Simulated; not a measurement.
# V_Mg-V_H in MgH2 (P4_2/mnm), charge 0, part 2 of 3

Wanted: the geometry of V_Mg-V_H at charge 0 in MgH2 (P4_2/mnm), and the states that it brings. We take a cell of 72 host atoms with 1 Mg and 1 H taken out.

Plane-wave PAW DFT, PBEsol; relaxation and single points of a defect supercell.

So far. Step 2 (Geometry, PBEsol): Among the atoms that came to bonding distance: H15–H54 0.85 Å (from 2.74).

### Step 3. Single point on the relaxed structure

Level of this step: plane-wave PAW DFT, PBEsol; single point of a neutral defect supercell on the structure relaxed with PBEsol.

Defect states can disperse in a cell of this size, so the energy is taken again at a 2×2×2 shifted mesh, on the relaxed structure. This run also reports how far each state near the gap is spread, and the spin density at the nuclei.

The sampling is now a 2×2×2 shifted mesh.

q0_M1.point/input.yaml reads:

```yaml
crystal:
  checkpoint: "../q0_M1.relax_smeared.run"
  host: checkpoint
basis:
  ecutwfc: 420
  xc_grid: 2
hamiltonian:
  xc: pbesol
kpoints:
  mp_grid: { grid: [2, 2, 2], shift: [0.5, 0.5, 0.5] }
magnetization:
  spin_polarized: true
  initial_magnetization: 1
  spin_locking: { lock_magnetization: hard }
scf:
  occupations: { method: fermi_dirac, width: 0.01 }
  max_iter: 60
output:
  forces: true
  eigenvalues: true
  charged_corrections:
    epsilon: [4.16, 4.16, 4.21]
    static_epsilon: [11.89, 11.89, 8.5]
    defect_position: [0.576114, 0.576114, 0.666667]
  eigenstates: { localisation: true }
  populations: true
  efg: {}
  band_densities: [{ bands: [v1, v1] }, { bands: [c1, c1] }]
  write_density: true
  write_potential: true
  volumetric_format: npy
checkpoint:
  read: "../q0_M1.relax_smeared.run"
  write: "../q0_M1.point.run"
  compress: false
  write_wavefunctions: false
  write_every: 100000
```

Started as:

```
> dft run input.yaml --threads 4 --pin off --max-ram 7536MiB --backend cpu --events-out ev --progress --plain --runs-dir out
```

Numbers of over 12 decimals in the logs are rounded to 6 here.

The log of the run:

```text
[...]
crystal.checkpoint: the structure is that of <dir>, a `relax` run, at its step 19: its result, under pbesol at a charge of 0 e; 70 atoms read, 0 with a starting moment; crystal.structure_sha256 for this input is
[...]
Crystal: 70 atoms, lattice volume = 723.489 Å³
Basis set: ecut = 420 eV, 14111 PW (Γ), exchange–correlation on 120×120×128 points (8 copies of the dense FFT grid, shifted against one another)
Bands: 209, of which v1, the nominal top of the filled ones, is band 139 counted from 1 (138 counted from 0)
Symmetry: 1 space group operations
[...]
k-points: 4 of 8 (time reversal used)
[...]
Stability of the state it starts from, as read at its close in the collinear treatment: not read negative (Ritz values of 1 − χ₀K, real part plus size of imaginary part, from 1.0 to 1.4, by its mixing steps under no symmetry); [...]
Starting moments: Σ|m| = 1 μB on 70 of 70 sites; this step starts from the density that it was given
[...]
iter 1 solved again at ethr=2.05e-7 eV; its pass at ethr=3.10e-3 eV (dr2=5.68e-4 eV) is discarded
[...]
SCF iter   6: F=-44721.849012 eV  HF=-44721.849012 eV  |F-HF|=7.79e-10  |Δ(HF+E_count)|=   8.24e-9  Δρ=1.58e-7 (↑1.58e-7 ↓1.45e-7)  dr2=7.44e-10  dr2_m=3.29e-11  M=1.000 μB ∫|m|=1.045 μB  ethr=2.53e-12  ⟨swp⟩=6.5  Hψ=6512  notcnv=0
SCF 1 converged in 6 iterations: F = -44721.849012 eV  dr2 = 7.44e-10
[...]
SCF converged after 6 iterations
[...]
Magnetization: 1.0000 μB (139.0000 up, 138.0000 down)
Absolute magnetization: 1.0448 μB (∫|ρ↑−ρ↓|, with the PAW one-centre terms)
[...]
Per-site moments (μB) at R_I (Å): [(0.000330887, 0.788023), (0.000377896, 0.786805), (0.000395526, 0.791248), [... 67 left out ...]
Free energy (F): -44721.849012 eV
[...]
Internal energy: -44721.849012 eV  (E = F + TS)
E sigma→0 (E₀):  -44721.849012 eV
Fermi energy:    4.379095 (↑ 4.635496, ↓ 3.320253) eV
[...]
--- Forces (eV/Å), atoms counted from 1 ---
  atom   1  Mg     0.00499974     0.00338418    -0.00694589
  atom   2  Mg     0.00187746    -0.00378830     0.00351641
  [... 12 atoms left out ...]
  atom  15  H     -0.03158176     0.00034954    -0.02157699
  [... 12 atoms left out ...]
  atom  28  H      0.00778865     0.00419789     0.00311681
  [... 5 atoms left out ...]
  atom  34  H     -0.00428917    -0.00188062     0.00188595
  [... 13 atoms left out ...]
  atom  48  H     -0.00393931     0.00653324     0.00456894
  [... 5 atoms left out ...]
  atom  54  H      0.02741859    -0.01337195     0.00772400
  [... 4 atoms left out ...]
  atom  59  H     -0.00428435    -0.00134850    -0.00112376
  [... 1 atom left out ...]
  atom  61  Mg    -0.00618037    -0.00112443     0.00081565
  atom  62  Mg    -0.00155919    -0.00019513    -0.00105954
  [... 2 atoms left out ...]
  atom  65  H     -0.00113718     0.00249677     0.00030755
  [... 1 atom left out ...]
  atom  67  Mg     0.00012225     0.00120578    -0.00664159
  [... 3 atoms left out ...]
  max |Σ_I F_I| component: 2.62e-5 eV/Å
--- PAW observables at the nuclei: V_zz in 10²¹ V/m², potentials from the cell's mean, atoms counted from 1 ---
  [... 28 lines on atoms farther from the defect left out ...]
  atom  15  H  V_zz =    +1.685987   η = 0.1433   by run symmetry: allowed
            electrostatic potential = -36.360450 V   contact ρ = 2.738046 e/Å³   contact ρ_s (e/Å³): all electrons +0.099598, valence +0.099716
  [... 24 lines on atoms farther from the defect left out ...]
  atom  28  H  V_zz =    +0.783468   η = 0.2062   by run symmetry: allowed
[...]
atom  34  H  V_zz =    +0.731930   η = 0.2780   by run symmetry: allowed
[...]
atom  48  H  V_zz =    +0.818740   η = 0.1976   by run symmetry: allowed
[...]
atom  54  H  V_zz =    +1.697714   η = 0.0693   by run symmetry: allowed
[...]
atom  59  H  V_zz =    -0.557137   η = 0.5988   by run symmetry: allowed
[...]
atom  61  Mg V_zz =    +1.846706   η = 0.2324   by run symmetry: allowed
[...]
atom  62  Mg V_zz =    +0.832183   η = 0.1103   by run symmetry: allowed
[...]
atom  65  H  V_zz =    -0.579434   η = 0.4932   by run symmetry: allowed
[...]
atom  67  Mg V_zz =    +1.828434   η = 0.0772   by run symmetry: allowed
[...]
--- Band table (eV; the first three rows and the last of 8) ---
[...]
[... further k-points left out ...]
--- Löwdin populations: 70 sites ---
  site symbol       q [e]    m [muB]
     0     Mg      8.5606     0.0011
     1     Mg      8.5590     0.0015
  [... 12 atoms left out ...]
    14      H      1.1503     0.1477
  [... 12 atoms left out ...]
    27      H      1.6455     0.0004
  [... 5 atoms left out ...]
    33      H      1.6361     0.0037
  [... 13 atoms left out ...]
    47      H      1.6508     0.0003
  [... 5 atoms left out ...]
    53      H      1.1446     0.1788
  [... 4 atoms left out ...]
    58      H      1.6723     0.0057
  [... 1 atom left out ...]
    60     Mg      8.5781     0.0059
    61     Mg      8.5798     0.0018
  [... 2 atoms left out ...]
    64      H      1.6783     0.0010
  [... 1 atom left out ...]
    66     Mg      8.5806     0.0072
  [... 3 atoms left out ...]
  spilling = 0.008139 (of n_electrons = 277.000000)
--- Band densities, each state counted as filled ---
  window                                       electrons  max residual (eV)  cut levels
  bands: [v1, v1]                    1.000000 + 1.000000             2.1e-4           0
  bands: [c1, c1]                    1.000000 + 1.000000             3.7e-4           0
```

Wall time 94 s (4 threads of Arm Neoverse V1, shared host); peak memory 3.1 GiB.

The column dr2 measures how far the density is from self-consistency, as an energy; F and HF (Harris–Foulkes) agree once it is small.

Under PBEsol at a 2×2×2 shifted mesh the largest force component on this structure is 0.03 eV/Å.

States next to the filling edge at the first k-point, on the run's own zero (eigenstates.tsv). The participation number counts the atoms that a state is spread over, of 70; bands count from 0.

| spin | band | energy (eV) | occupation | participation | largest share on | share |
| --- | --- | --- | --- | --- | --- | --- |
| down | 132 | 1.285 | 1.00 | 33.3 | H17 | 0.07 |
| down | 133 | 1.328 | 1.00 | 27.7 | H60 | 0.07 |
| down | 134 | 1.464 | 1.00 | 15.7 | H42 | 0.16 |
| down | 135 | 1.619 | 1.00 | 16.2 | H34 | 0.21 |
| down | 136 | 1.762 | 1.00 | 34.9 | H34 | 0.09 |
| down | 137 | 1.908 | 1.00 | 6.8 | H28 | 0.27 |
| down | 138 | 4.726 | 0.00 | 19.7 | H54 | 0.14 |
| down | 139 | 5.435 | 0.00 | 35.3 | Mg61 | 0.08 |
| down | 140 | 5.528 | 0.00 | 53.6 | Mg67 | 0.06 |
| down | 141 | 6.140 | 0.00 | 46.2 | H12 | 0.05 |
| down | 142 | 6.200 | 0.00 | 42.3 | H60 | 0.05 |
| up | 133 | 1.319 | 1.00 | 25.7 | H60 | 0.08 |
| up | 134 | 1.457 | 1.00 | 15.6 | H42 | 0.16 |
| up | 135 | 1.607 | 1.00 | 16.3 | H34 | 0.21 |
| up | 136 | 1.750 | 1.00 | 35.6 | H34 | 0.09 |
| up | 137 | 1.901 | 1.00 | 6.8 | H28 | 0.27 |
| up | 138 | 3.994 | 1.00 | 12.4 | H54 | 0.19 |
| up | 139 | 5.261 | 0.00 | 28.9 | Mg61 | 0.09 |
| up | 140 | 5.458 | 0.00 | 57.0 | Mg67 | 0.05 |
| up | 141 | 5.932 | 0.00 | 45.4 | Mg7 | 0.04 |
| up | 142 | 6.172 | 0.00 | 42.4 | H60 | 0.04 |
| up | 143 | 6.285 | 0.00 | 56.2 | H52 | 0.03 |

Under PBEsol at the first k-point of a 2×2×2 shifted mesh, the highest filled state is spin up, spread over 12 of 70 atoms, and the lowest empty one, 0.73 eV above it, is spin down, spread over 20 of 70 atoms.

Valence electrons by atom (Löwdin), nearest atoms first, with the excess over far atoms of the same element, which can also hold differences between inequivalent host sites (the log counts sites from 0):

| atom | distance from the centre (Å) | electrons | excess |
| --- | --- | --- | --- |
| H54 | 2.20 | 1.145 | -0.528 |
| H34 | 2.21 | 1.636 | -0.037 |
| H28 | 2.24 | 1.646 | -0.027 |
| H48 | 2.24 | 1.651 | -0.022 |
| H15 | 2.42 | 1.150 | -0.523 |
| Mg67 | 2.85 | 8.581 | 0.013 |
| Mg61 | 2.86 | 8.578 | 0.011 |
| Mg62 | 3.01 | 8.580 | 0.012 |

The atoms' spheres hold 0.14 of the 1 μB, none over 0.02 μB.

Contact couplings A = (2/3) μ0 ge μB gN μN ρs / (2S h), for each element's most abundant magnetic isotope:

| atom | isotope | distance from the centre (Å) | contact spin density (e/Å³) | A (MHz) |
| --- | --- | --- | --- | --- |
| H54 | 1H | 2.20 | 0.151 | 100.0 |
| H15 | 1H | 2.42 | 0.0996 | 66.0 |
| Mg13 | 25Mg | 4.37 | 0.645 | -26.2 |
| Mg49 | 25Mg | 3.70 | 0.529 | -21.4 |
| Mg7 | 25Mg | 4.32 | 0.491 | -19.9 |
| Mg56 | 25Mg | 3.19 | 0.454 | -18.4 |
| H41 | 1H | 4.90 | 0.0256 | 16.9 |
| H17 | 1H | 5.26 | 0.0228 | 15.1 |
| H10 | 1H | 4.75 | 0.0181 | 12.0 |
| H51 | 1H | 3.23 | 0.0154 | 10.2 |

Spin density in the ab plane at fractional z = 0.667, through the centre, with atoms of Mg and H within 0.45 Å of it.

Values in e/Å³, 13 rows by 16 columns, each cell a mean:
```
 0.001  0.001  0.001  0.000  0.000  0.000  0.000  0.000  0.000  0.000  0.000  0.000  0.000  0.000  0.001  0.001
 0.000  0.000  0.000  0.000  0.000  0.001  0.000  0.000  0.000  0.000  0.000  0.000  0.000  0.000  0.001  0.000
 0.000  0.000  0.000  0.000  0.000  0.001  0.000  0.000  0.000  0.000  0.001  0.001  0.000  0.000  0.000  0.000
 0.000  0.000  0.000  0.000  0.000  0.000  0.000  0.000  0.000  0.001  0.001  0.002  0.001  0.000  0.000  0.000
 0.000  0.001  0.001  0.000  0.000  0.000  0.000  0.000  0.000  0.001  0.002  0.002  0.002  0.001  0.000  0.000
 0.000  0.000  0.000  0.001  0.002  0.001  0.001  0.000  0.001  0.002  0.002  0.002  0.001  0.001  0.000  0.000
 0.000  0.000  0.001  0.003  0.006  0.007  0.004  0.000  0.000  0.003  0.004  0.003  0.001  0.000  0.000  0.000
 0.001  0.000  0.002  0.010  0.020  0.028  0.027  0.007 -0.001  0.004  0.005  0.003  0.001  0.001  0.002  0.002
 0.001  0.000  0.003  0.016  0.038  0.057  0.065  0.026 -0.001  0.002  0.004  0.003  0.001  0.005  0.005  0.002
 0.001  0.001  0.000  0.009  0.030  0.044  0.037  0.014  0.001  0.000  0.001  0.000  0.000  0.001  0.002  0.001
 0.003  0.007  0.007  0.000  0.006  0.013  0.011  0.005  0.001  0.001  0.001  0.000  0.000  0.000  0.000  0.001
 0.004  0.010  0.012  0.002  0.000  0.001  0.001  0.001  0.001  0.001  0.003  0.001  0.000  0.000  0.000  0.001
 0.001  0.004  0.004  0.002  0.000  0.000  0.000  0.000  0.000  0.001  0.001  0.000  0.000  0.000  0.000  0.001
```
Columns run along a (9.0 Å), rows up along b (9.0 Å). Atoms in or near the plane, at fractional coordinates: Mg at (0.01, 0.00), H at (0.44, 0.35), H at (0.16, 0.16), Mg at (0.00, 0.50), H at (0.34, 0.86), H at (0.14, 0.66), Mg at (0.50, 0.00), H at (0.85, 0.34), H at (0.65, 0.14), H at (0.84, 0.84).

Valence density in the ab plane at fractional z = 0.667, through the centre, with atoms of Mg and H within 0.45 Å of it. It is the smooth field of the valence electrons, not physical close to the nuclei.

Ten steps, logarithmic in the rise over the least value, from '0' (0 e/Å³) to '9' (24 e/Å³), each cell a mean:
```
8720000000168730000000027
4200000111124310000011112
0000001233110000000122110
0000001233100000000133210
0000001122100000000123200
0001100111000000000111100
0012210000000000000000000
0123310000000000000000000
0123310000000000000000000
1111100000000000000000001
7410000000000000000000026
9720000000000000000000048
8610000000000000000000037
4200000000000000000011113
0000000000111000000122210
0000000001221000000134310
0000000001111000000122210
0000110000000000000111100
0011211000000001111000000
0013321000000012321000000
0012321000000012431000000
1111110000011112221000001
7510000000146521110000015
9830000000279830000000038
```
Columns run along a (9.0 Å), rows up along b (9.0 Å). Atoms in or near the plane, at fractional coordinates: Mg at (0.01, 0.00), H at (0.44, 0.35), H at (0.16, 0.16), Mg at (0.00, 0.50), H at (0.34, 0.86), H at (0.14, 0.66), Mg at (0.50, 0.00), H at (0.85, 0.34), H at (0.65, 0.14), H at (0.84, 0.84).

Electrostatic potential energy in the ab plane at fractional z = 0.667, through the centre, with atoms of Mg and H within 0.45 Å of it. With pseudopotentials it is smooth inside the atoms' cores, unlike the true potential.

Ten even steps from '_' (-45 eV) to '@' (8 eV), each cell a mean:
```
__..**%%@@@@@@@@@@%%**..____++%%@@@@@@@@@@@@%%++__
==++##%%@@@@@@@@@@%%%%**==++##%%@@@@@@@@@@@@%%##++
%%%%%%@@@@@@@@%%==**%%%%%%%%%%@@@@@@@@@@##**%%%%%%
@@@@@@@@@@@@@@##::++@@@@@@@@@@@@@@@@@@@@==..##@@@@
@@@@@@@@@@@@@@%%##%%@@@@@@@@@@@@@@@@@@@@##++%%@@@@
@@@@@@@@@@@@@@@@@@@@@@@@@@@@@@@@@@@@@@@@@@@@@@@@@@
@@@@@@%%%%@@@@@@@@@@@@@@@@@@@@@@@@@@@@@@@@@@@@@@@@
@@@@##::==@@@@@@@@@@@@@@@@@@@@@@@@@@@@@@@@@@@@@@@@
%%%%##==++@@@@@@@@@@@@@@@@@@@@@@@@@@@@@@@@@@@@@@%%
**##%%%%@@@@@@@@@@@@@@@@@@@@@@@@@@@@@@@@@@@@%%%%##
..==##%%@@@@@@@@@@@@@@@@@@@@@@@@@@@@@@@@@@@@%%**::
__..**%%@@@@@@@@@@@@@@@@@@@@@@@@@@@@@@@@@@@@##==__
__::**%%@@@@@@@@@@@@@@@@@@@@@@@@@@@@@@@@@@@@%%==__
==**%%@@@@@@@@@@@@@@@@@@@@@@@@@@@@@@@@@@@@@@%%##++
%%%%%%@@@@@@@@@@@@@@%%%%@@@@@@@@@@@@@@@@%%**%%%%%%
@@@@@@@@@@@@@@@@@@@@##**%%@@@@@@@@@@@@@@**__++@@@@
@@@@@@@@@@@@@@@@@@@@%%%%@@@@@@@@@@@@@@@@%%**%%@@@@
@@@@@@@@@@@@@@@@@@@@@@@@@@@@@@@@@@@@@@@@@@@@@@@@@@
@@@@@@%%%%%%@@@@@@@@@@@@@@@@@@@@@@@@@@@@@@@@@@@@@@
@@@@@@++::##@@@@@@@@@@@@@@@@@@%%++##@@@@@@@@@@@@@@
%%%%%%**--%%@@@@@@@@@@%%%%%%@@##..++@@@@@@@@@@@@%%
**##%%%%%%@@@@@@@@@@%%##**##%%%%##%%@@@@@@@@@@%%##
..--##%%@@@@@@@@@@%%##--..::**%%@@@@@@@@@@@@%%**::
____++%%@@@@@@@@@@%%**______==%%@@@@@@@@@@@@%%++__
```
Columns run along a (9.0 Å; values clipped at the 3rd and 97th percentile), rows up along b (9.0 Å). Atoms in or near the plane, at fractional coordinates: Mg at (0.01, 0.00), H at (0.44, 0.35), H at (0.16, 0.16), Mg at (0.00, 0.50), H at (0.34, 0.86), H at (0.14, 0.66), Mg at (0.50, 0.00), H at (0.85, 0.34), H at (0.65, 0.14), H at (0.84, 0.84).

(Continued in part 3 of 3.)

[Logs are printed without paths, hosts, clocks, repeated set-up lines and the standing remarks that a program may print on its own settings, such as how far it seeks lower states.]

[Hosts, paths, dates, database ids (printed as entryN), source tags and the programs' standing remarks are cut or masked in the printed files.]

[A defect's name tells the site on which it was built; relaxed atoms can leave that site.]

[For some hosts the program warned that the k-mesh of the response run may be too coarse for force constants and the static dielectric constant; such warnings are not shown here.]
